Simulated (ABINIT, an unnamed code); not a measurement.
**KH2N (P2_1/m): G0W0 on several meshes in ABINIT**

Aim: the GW shift of KH2N (P2_1/m) against the k mesh.

Calculated with ABINIT 10.8.3; LDA and many-body steps on it, plane waves.

This is a report of a sequence of runs, with most program output left out.

## (1) Starting point

It takes space group P2_1/m (No. 11, monoclinic). Conventional cell: a = 4.586 Å, b = 3.904 Å, c = 6.223 Å, α = 90.00°, β = 95.80°, γ = 90.00°. K has 6 H at 2.75 to 2.80 Å and 6 N at 2.99 to 3.26 Å nearest. Nearest to H lie 1 N at 1.04 Å and 3 H at 1.64 to 2.34 Å and 3 K at 2.75 to 2.80 Å. N has 6 H at 1.04 to 3.15 Å and 6 K at 2.99 to 3.26 Å nearest. Farther neighbours and most contacts between anions are not listed.

The cell and positions come from the Crystallography Open Database and are kept as given unless a step says otherwise.

## (2) Empty states on the mesh, 4×4×2 mesh, 293 bands

This step: ABINIT 10.8.3; DFT, LDA, plane waves, norm-conserving pseudopotentials.

The sums over transitions need many empty states on a uniform mesh; this step solves for them.

Input file run.abi:

```
acell 3*1.0 Angstrom
rprim 
  4.586000000000 -0.000000000000 -0.000000000000
  -0.000000000000 3.904000000000 0.000000000000
  -0.628873337400 0.000000000000 6.191142651000
ntypat 3
znucl 19 1 7
natom 8
typat 1 1 2 2 2 2 3 3
xred 
  0.228000000000 0.250000000000 0.295000000000
  0.772000000000 0.750000000000 0.705000000000
  0.290000000000 0.040000000000 0.880000000000
  0.710000000000 0.540000000000 0.120000000000
  0.710000000000 0.960000000000 0.120000000000
  0.290000000000 0.460000000000 0.880000000000
  0.289000000000 0.250000000000 0.778000000000
  0.711000000000 0.750000000000 0.222000000000
pp_dirpath "pseudos"
pseudos "K.upf, H.upf, N.upf"
ecut 36
ngkpt 4 4 2
nshiftk 1
shiftk 0 0 0
kptopt 1
chksymbreak 0
iscf -2
irdden 1
istwfk *1
nband 293
nbdbuf 26
tolwfr 1e-09
nstep 60
prtvol 0
indata_prefix "in"
outdata_prefix "out"
tmpdata_prefix "tmp"
```

On the command line:

```console
$ OMP_NUM_THREADS=1 mpirun -n 4 abinit run.abi > log
```

The job ended after 8.4 min (4 MPI ranks of Arm Neoverse V2, shared host; peak memory 0.92 GiB).

Numbers from this step:

```
gap                                                           : 1.719 eV
k of the valence top                                          : 0, 0, 0
k of the conduction bottom                                    : 0, 0, 0
least direct gap                                              : 1.719 eV
k points computed                                             : 18
lowest point of the top converged band, above the valence top : 92.5163 eV
```

On this mesh the gap is 1.719 eV.

The density comes from a self-consistent run that is not shown.

## (3) Screening, 4×4×2 mesh, 118 bands, screening to 141.5 eV

The RPA dielectric matrix is built and inverted for each q.

This step: RPA screening on LDA, plane waves, norm-conserving pseudopotentials.

run.abi: that of step 2 with these lines changed.

```diff
@@ -26,10 +26,11 @@
 chksymbreak 0
-iscf -2
-irdden 1
 istwfk *1
-nband 293
-nbdbuf 26
-tolwfr 1e-09
-nstep 60
-prtvol 0
+occopt 1
+irdwfk 1
+optdriver 3
+nband 118
+ecuteps 5.2
+inclvkb 2
+awtr 1
+symchi 1
 indata_prefix "in"
```

Run time: 3.8 min. Hardware: 4 MPI ranks; peak memory 3 GiB.

This step gave:

```
ε∞ with local fields, on this mesh, along the program's q direction : 2.610
the same without local fields                                       : 3.002
plasma frequency                                                    : 19.95 eV
plane waves in the screening matrix                                 : 425
```

Local fields lower ε∞ by 13 %. On a Γ-centred mesh this coarse the value itself is usually too large, while a short band sum pulls it down.

## (4) 4×4×2

The self-energy is evaluated for the states that the input lists, and the levels follow from it, in one-shot runs by the linearised quasiparticle equation.

This step: G0W0 on LDA, plane waves, norm-conserving pseudopotentials.

run.abi: that of step 3 with these lines changed.

```diff
@@ -29,8 +29,15 @@
 irdwfk 1
-optdriver 3
+optdriver 4
 nband 118
+gwcalctyp 0
+ecutsigx 36
+symsigma 1
+nkptgw 1
+kptgw 
+  0.0000000000 0.0000000000 0.0000000000
+bdgw 
+  15 18
 ecuteps 5.2
-inclvkb 2
-awtr 1
-symchi 1
+irdscr 1
+ppmodel 1
 indata_prefix "in"
```

Run time: 19 s. Hardware: 4 MPI ranks; peak memory 2.9 GiB.

Numbers from this step:

| Quantity | Value |
| --- | --- |
| G0W0 gap on the points computed | 3.786 eV |
| starting gap on the mesh | 1.719 eV |
| k of the valence top | 0, 0, 0 |
| k of the conduction bottom | 0, 0, 0 |
| Z at the valence top | 0.772 |
| Z at the conduction bottom | 0.848 |
| least direct G0W0 gap on the computed points | 3.786 eV |

The gap on the mesh goes from 1.72 eV to 3.79 eV, a correction of +2.07 eV.

## (5) Empty states on the mesh, 2×2×2 mesh, 128 bands

This step: DFT, LDA, plane waves, norm-conserving pseudopotentials.

run.abi: that of step 4 with these lines changed.

```diff
@@ -21,3 +21,3 @@
 ecut 36
-ngkpt 4 4 2
+ngkpt 2 2 2
 nshiftk 1
@@ -26,18 +26,10 @@
 chksymbreak 0
+iscf -2
+irdden 1
 istwfk *1
-occopt 1
-irdwfk 1
-optdriver 4
-nband 118
-gwcalctyp 0
-ecutsigx 36
-symsigma 1
-nkptgw 1
-kptgw 
-  0.0000000000 0.0000000000 0.0000000000
-bdgw 
-  15 18
-ecuteps 5.2
-irdscr 1
-ppmodel 1
+nband 128
+nbdbuf 10
+tolwfr 1e-09
+nstep 60
+prtvol 0
 indata_prefix "in"
```

It took 56 s on 4 MPI ranks; peak memory 0.45 GiB; 3.8 min of CPU time.

Numbers from this step:

```
gap                                                           : 1.719 eV
k of the valence top                                          : 0, 0, 0
k of the conduction bottom                                    : 0, 0, 0
least direct gap                                              : 1.719 eV
k points computed                                             : 8
lowest point of the top converged band, above the valence top : 47.88 eV
```

On this mesh the gap is 1.719 eV.

## (6) Screening, 2×2×2 mesh, 118 bands, screening to 141.5 eV

This step: RPA screening on LDA, plane waves, norm-conserving pseudopotentials.

run.abi: that of step 5 with these lines changed.

```diff
@@ -26,10 +26,11 @@
 chksymbreak 0
-iscf -2
-irdden 1
 istwfk *1
-nband 128
-nbdbuf 10
-tolwfr 1e-09
-nstep 60
-prtvol 0
+occopt 1
+irdwfk 1
+optdriver 3
+nband 118
+ecuteps 5.2
+inclvkb 2
+awtr 1
+symchi 1
 indata_prefix "in"
```

Run time: 44 s. Hardware: 4 MPI ranks; peak memory 1.6 GiB.

Numbers from this step:

```yaml
eps_infinity_with_local_fields_on_this_mesh_along_the_program_s_q_direction: 2.883
the_same_without_local_fields: 3.300
plasma_frequency: 19.95 eV
plane_waves_in_the_screening_matrix: 425
```

## (7) 2×2×2

This step: G0W0 on LDA, plane waves, norm-conserving pseudopotentials.

run.abi: that of step 6 with these lines changed.

```diff
@@ -29,8 +29,15 @@
 irdwfk 1
-optdriver 3
+optdriver 4
 nband 118
+gwcalctyp 0
+ecutsigx 36
+symsigma 1
+nkptgw 1
+kptgw 
+  0.0000000000 0.0000000000 0.0000000000
+bdgw 
+  15 18
 ecuteps 5.2
-inclvkb 2
-awtr 1
-symchi 1
+irdscr 1
+ppmodel 1
 indata_prefix "in"
```

It took 9.7 s on 4 MPI ranks; peak memory 1.4 GiB; 39 s of CPU time.

This step gave:

```yaml
g0w0_gap_on_the_points_computed: 3.741 eV
starting_gap_on_the_mesh: 1.719 eV
k_of_the_valence_top: 0, 0, 0
k_of_the_conduction_bottom: 0, 0, 0
z_at_the_valence_top: 0.778
z_at_the_conduction_bottom: 0.848
least_direct_g0w0_gap_on_the_computed_points: 3.741 eV
```

Against G0W0 in ABINIT (4×4×2 mesh, 118 bands, screening to 141.5 eV, Godby-Needs plasmon pole), the gap moves by −0.045 eV.

## (8) Empty states on the mesh, 4×4×4 mesh, 128 bands

This step: DFT, LDA, plane waves, norm-conserving pseudopotentials.

run.abi: that of step 7 with these lines changed.

```diff
@@ -21,3 +21,3 @@
 ecut 36
-ngkpt 2 2 2
+ngkpt 4 4 4
 nshiftk 1
@@ -26,18 +26,10 @@
 chksymbreak 0
+iscf -2
+irdden 1
 istwfk *1
-occopt 1
-irdwfk 1
-optdriver 4
-nband 118
-gwcalctyp 0
-ecutsigx 36
-symsigma 1
-nkptgw 1
-kptgw 
-  0.0000000000 0.0000000000 0.0000000000
-bdgw 
-  15 18
-ecuteps 5.2
-irdscr 1
-ppmodel 1
+nband 128
+nbdbuf 10
+tolwfr 1e-09
+nstep 60
+prtvol 0
 indata_prefix "in"
```

It took 3.7 min on 4 MPI ranks; peak memory 0.78 GiB.

Numbers from this step:

```yaml
gap: 1.719 eV
k_of_the_valence_top: 0, 0, 0
k_of_the_conduction_bottom: 0, 0, 0
least_direct_gap: 1.719 eV
k_points_computed: 30
lowest_point_of_the_top_converged_band_above_the_valence_top: 47.35 eV
```

On this mesh the gap is 1.719 eV.

## (9) Screening, 4×4×4 mesh, 118 bands, screening to 141.5 eV

This step: RPA screening on LDA, plane waves, norm-conserving pseudopotentials.

run.abi: that of step 8 with these lines changed.

```diff
@@ -26,10 +26,11 @@
 chksymbreak 0
-iscf -2
-irdden 1
 istwfk *1
-nband 128
-nbdbuf 10
-tolwfr 1e-09
-nstep 60
-prtvol 0
+occopt 1
+irdwfk 1
+optdriver 3
+nband 118
+ecuteps 5.2
+inclvkb 2
+awtr 1
+symchi 1
 indata_prefix "in"
```

It took 11 min on 4 MPI ranks; peak memory 4.7 GiB.

Numbers from this step:

```yaml
eps_infinity_with_local_fields_on_this_mesh_along_the_program_s_q_direction: 2.573
the_same_without_local_fields: 2.963
plasma_frequency: 19.95 eV
plane_waves_in_the_screening_matrix: 425
```

## (10) 4×4×4

This step: G0W0 on LDA, plane waves, norm-conserving pseudopotentials.

run.abi: that of step 9 with these lines changed.

```diff
@@ -29,8 +29,15 @@
 irdwfk 1
-optdriver 3
+optdriver 4
 nband 118
+gwcalctyp 0
+ecutsigx 36
+symsigma 1
+nkptgw 1
+kptgw 
+  0.0000000000 0.0000000000 0.0000000000
+bdgw 
+  15 18
 ecuteps 5.2
-inclvkb 2
-awtr 1
-symchi 1
+irdscr 1
+ppmodel 1
 indata_prefix "in"
```

The job ended after 29 s (4 MPI ranks; peak memory 4.5 GiB).

This step gave:

```yaml
g0w0_gap_on_the_points_computed: 3.812 eV
starting_gap_on_the_mesh: 1.719 eV
k_of_the_valence_top: 0, 0, 0
k_of_the_conduction_bottom: 0, 0, 0
least_direct_g0w0_gap_on_the_computed_points: 3.812 eV
```

Against G0W0 in ABINIT (4×4×2 mesh, 118 bands, screening to 141.5 eV, Godby-Needs plasmon pole), the gap moves by +0.026 eV.

## (11) The runs together

Times are wall times on 4 MPI ranks of Arm Neoverse V2, shared host, good to a factor of about two. A run's time includes the screening step that it read.

```
  run   mesh  bands  screening cutoff (eV)  DFT gap (eV)  gap on the mesh (eV)  direct (eV)  ε∞ used     time
4×4×2  4×4×2    118                  141.5         1.719                 3.786        3.786     2.61  4.2 min
2×2×2  2×2×2    118                  141.5         1.719                 3.741        3.741     2.88     53 s
4×4×4  4×4×4    118                  141.5         1.719                 3.812        3.812     2.57   12 min
```

## (12) Outcome

```json
{
  "4×4×2": "3.786 eV",
  "2×2×2": "3.741 eV",
  "4×4×4": "3.812 eV",
  "known limits": "not at the basis limit; coarse k mesh"
}
```

**Reading.** 2×2×2: −0.045 eV against 4×4×2. 4×4×4: +0.026 eV against 4×4×2. Bands and cutoff are finite, so the gap is not at the basis limit. The miss can reach some tenths of an eV and take either sign; the mesh is an error of its own. In the G0W0 runs levels were corrected at 1 k point alone, so a gap called «on the mesh» is the least over those, and an edge elsewhere would be missed. The 4×4×2 mesh is coarse for this cell, which bears on the long-range parts of exchange and screening.

[Paths, hosts, dates, memory and timing lines, banners, echoed tables and standing remarks are left out of the program output.]

[Logs are printed without paths, hosts, clocks, repeated set-up lines and the standing remarks that a program may print on its own settings, such as how far it seeks lower states.]

[Runs of the session that timed out or met a known fault of the program may be left out.]

[Hosts, paths, dates, database ids (printed as entryN), source tags and the programs' standing remarks are cut or masked in the printed files.]

[G0W0 gaps are taken among the corrected bands and points alone; a level outside them can change the order at an edge.]

[Where the unnamed code stands beside ABINIT at settings called matched, ABINIT's density can come from a denser mesh and the files from another edition; pairs whose starting gaps differed by over 0.03 eV were left out, so agreement reads better than it is.]
